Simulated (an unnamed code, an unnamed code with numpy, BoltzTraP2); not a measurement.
# Strain and the band edges of SiC (Moissanite 3C), part 2 of 2

What does a small strain do to the gap and valleys of SiC (Moissanite 3C)?

unnamed code; DFT PBE, scalar-relativistic, plane waves, PAW.

So far. Step 7 (Strained cell: along z, -0.5 %): The run ends at a pressure of 4.41 GPa.

## Step 9: Strained cell: shear along [111], -0.5 %

The opposite sign, so that central differences cancel the even orders.

The cell differs from the one that the last finished run ended in (a 3.097 → 3.066 Å, b 3.097 → 3.066 Å, c 3.097 → 3.066 Å, α 59.3 → 60.7°, β 59.3 → 60.7°, γ 59.3 → 60.7°).

The input, input.yaml:

```yaml
crystal:
  lattice:
    - [-0.02179, 2.168105, 2.168105]
    - [2.168105, -0.02179, 2.168105]
    - [2.168105, 2.168105, -0.02179]
  atoms:
    - { symbol: Si, position: [0.0, 0.0, 0.0] }
    - { symbol: C, position: [0.75, 0.75, 0.75] }
kpoints:
  mp_grid: { grid: [8, 8, 8] }
hamiltonian:
  xc: pbe
scf:
  occupations: { method: gaussian, width: 0.01 }
  n_extra_bands: 8
output:
  forces: true
  stress: true
  eigenvalues: true
  eigenstates:
    kpoints: [[0.0, 0.5, 0.5], [0.5, 0.0, 0.5], [0.5, 0.5, 0.0], [0.0, 0.0, 0.0]]
  write_potential: true
  volumetric_format: npy
relax:
  adjacent_minimum: "off"
  f_tol: 0.002
  max_steps: 30
```

The run is started by

```bash
$ dft run input.yaml --threads 4 --pin off --max-ram 9216MiB --backend cpu --events-out ev --progress --plain --runs-dir out
```

Numbers of over 12 decimals in the logs are rounded to 6 here.

Output:

```text
[...]
Crystal: 2 atoms, lattice volume = 20.690 Å³
Basis set: ecut = 420 eV, 411 PW (Γ), exchange–correlation on 48×48×48 points (8 copies of the dense FFT grid, shifted against one another)
Bands: 12, of which v1, the nominal top of the filled ones, is band 4 counted from 1 (3 counted from 0)
Symmetry: 6 space group operations
[...]
k-point 64: bands = [-2.2489, 0.9979, 8.3316, 8.3316, 14.6971, 16.5725, 16.5725, 19.4549, ... 4 higher]
--- Relaxed structure (4 steps of the walk, 4 accepted, 0 SCFs on fresh bases) ---
  F+E_penalty+E_count = -887.15114644 eV   max|allowed force component| = 8.006e-4 eV/Å
  atoms:
    - { symbol: Si, position: [0.000516656, 0.000516656, 0.000516656] }
    - { symbol: C, position: [0.749483, 0.749483, 0.749483] }
[key lines of the parts left out:]
SCF converged after 4 iterations
Free energy (F): -887.151146 eV
Fermi energy:    10.206914 eV
P = ⅓ Tr σ = 3.3146 GPa (33.146 kbar)
```

Wall time 1 s (4 threads of Intel Xeon 6975P-C (Granite Rapids), shared host); peak memory 0.38 GiB.

From the run's Fermi level; bands 1 to 4 are filled. Levels at the listed points:

```tsv
k1	k2	k3	band 2 (eV)	band 3 (eV)	band 4 (eV)	band 5 (eV)	band 6 (eV)	band 7 (eV)
0	0.5	0.5	-8.523	-4	-3.821	0.6279	3.607	13.25
0.5	0	0.5	-8.523	-4	-3.821	0.6279	3.607	13.25
0.5	0.5	0	-8.523	-4	-3.821	0.6279	3.607	13.25
0	0	0	-0.7732	-0.7732	-0.6278	5.434	6.479	6.479
```

The relaxation ends 0.3 meV an atom lower, with a largest force component of 8.0e-4 eV/Å.

## Step 10: Deformation potentials

Levels of different cells share no zero. Differences between bands need none; single edges are taken against the potential at the nuclei.

This step: DFT PBE, scalar-relativistic, plane waves, PAW (unnamed code with numpy post-processing).

This step gave:

| Quantity | Value |
| --- | --- |
| bulk modulus | 225.5 GPa |
| conduction volume potential | 4.323 eV, from the electrostatic potential at the nuclei |
| valence volume potential | 3.419 eV, from the electrostatic potential at the nuclei |
| C11 | 396.4 GPa |
| C12 | 139.9 GPa |
| C44 | 245.5 GPa |
| shear deformation potential b | -2.262 eV (Bir-Pikus, valence band at Γ) |
| shear deformation potential d | -5.663 eV (Bir-Pikus, valence band at Γ) |
| Ξu of the X valleys | 9.083 eV, Herring-Vogt Xi_u of that conduction valley |
| effective acoustic potentials | 7.29, 7.99 eV, electrons and holes, as the scattering model takes them: the volume part, with a shear part where a uniaxial potential or b and d were obtained; below cubic symmetry the r.m.s. over the strain directions that were run, each counted once |
| volume deformation potential of the gap | 0.905 eV, dE_gap/dlnV |
| pressure coefficient of the gap | -4 meV/GPa |

Central differences at +-0.005; hydro per unit volume strain; trig: xy = yz = xz; mean over a degenerate set; potential at the nuclei: smooth potential under a Gaussian of 0.2 Å, mean over atoms; neither reference gives absolute potentials. Deformation, by row:

```tsv
strain	band	point	kx (Å⁻¹)	ky (Å⁻¹)	kz (Å⁻¹)	dE/d(strain), from the electrostatic potential at the nuclei (eV)	the same from the deepest semicore band (eV)	lowest branch less the mean (eV)	highest branch less the mean (eV)
hydro	conduction	X	-1.442	0	0	4.323	-	-	-
hydro	valence	Γ	0	0	0	3.419	-	0	0
zz	conduction	X	-1.442	0	0	1.29	-	-	-
zz	conduction	X	0	0	-1.442	10.37	-	-	-
zz	valence	Γ	0	0	0	3.416	-	-4.524	2.262
trig	conduction	X	-1.442	0	0	0.017	-	-	-
trig	valence	Γ	0	0	0	-0.001	-	-19.62	9.809
```

One per cent more volume, by uniform scaling, moves the gap of 1.36 eV by +9 meV.

## Step 11: Summary of results

```json
{
  "bulk modulus": "225.5 GPa",
  "conduction volume potential": "4.323 eV, from the electrostatic potential at the nuclei",
  "valence volume potential": "3.419 eV, from the electrostatic potential at the nuclei",
  "C11": "396.4 GPa",
  "C12": "139.9 GPa",
  "C44": "245.5 GPa",
  "shear deformation potential b": "-2.262 eV (Bir-Pikus, valence band at Γ)",
  "shear deformation potential d": "-5.663 eV (Bir-Pikus, valence band at Γ)",
  "Ξu of the X valleys": "9.083 eV, Herring-Vogt Xi_u of that conduction valley",
  "effective acoustic potentials": "7.29, 7.99 eV, electrons and holes, as the scattering model takes them: the volume part, with a shear part where a uniaxial potential or b and d were obtained; below cubic symmetry the r.m.s. over the strain directions that were run, each counted once",
  "volume deformation potential of the gap": "0.905 eV, dE_gap/dlnV",
  "pressure coefficient of the gap": "-4 meV/GPa"
}
```

What this shows: The gap changes by 0.91 eV per unit of uniform volume strain, and by -4 meV per GPa of hydrostatic pressure. Uniform shrinking of the cell narrows the gap. A stretch along a cube axis splits the equivalent conduction valleys, which repopulates them and changes the conductivity mass. Differences between bands need no reference. Shifts of a single edge depend on the reference, and the one used here is not absolute. The cell is held at the given size, where this functional leaves a pressure of 3.3 GPa; gaps, masses and elastic constants belong to that cell. Without spin–orbit coupling the valence top is threefold; the coupling would split off one band and change the heavy-hole masses.

Comparison with the measured values:

| quantity | measured | PBE |
| --- | --- | --- |
| band gap (least gap) (eV) | 2.4 | 1.36 (-1.04 eV) |

Measured values from pmc:7200658 (2020).

**Verdict.** The band gap is off by -1.04 eV: a clear miss. Local and semilocal functionals usually give gaps below the measured ones. Zero-point and thermal motion shift the measured gap. No cell relaxation is part of this session.

[Launcher and loader lines and one remark on files are left out of these logs.]

[Logs are printed without paths, hosts, clocks, repeated set-up lines and the standing remarks that a program may print on its own settings, such as how far it seeks lower states.]

[Hosts, paths, dates, database ids (printed as entryN), source tags and the programs' standing remarks are cut or masked in the printed files.]
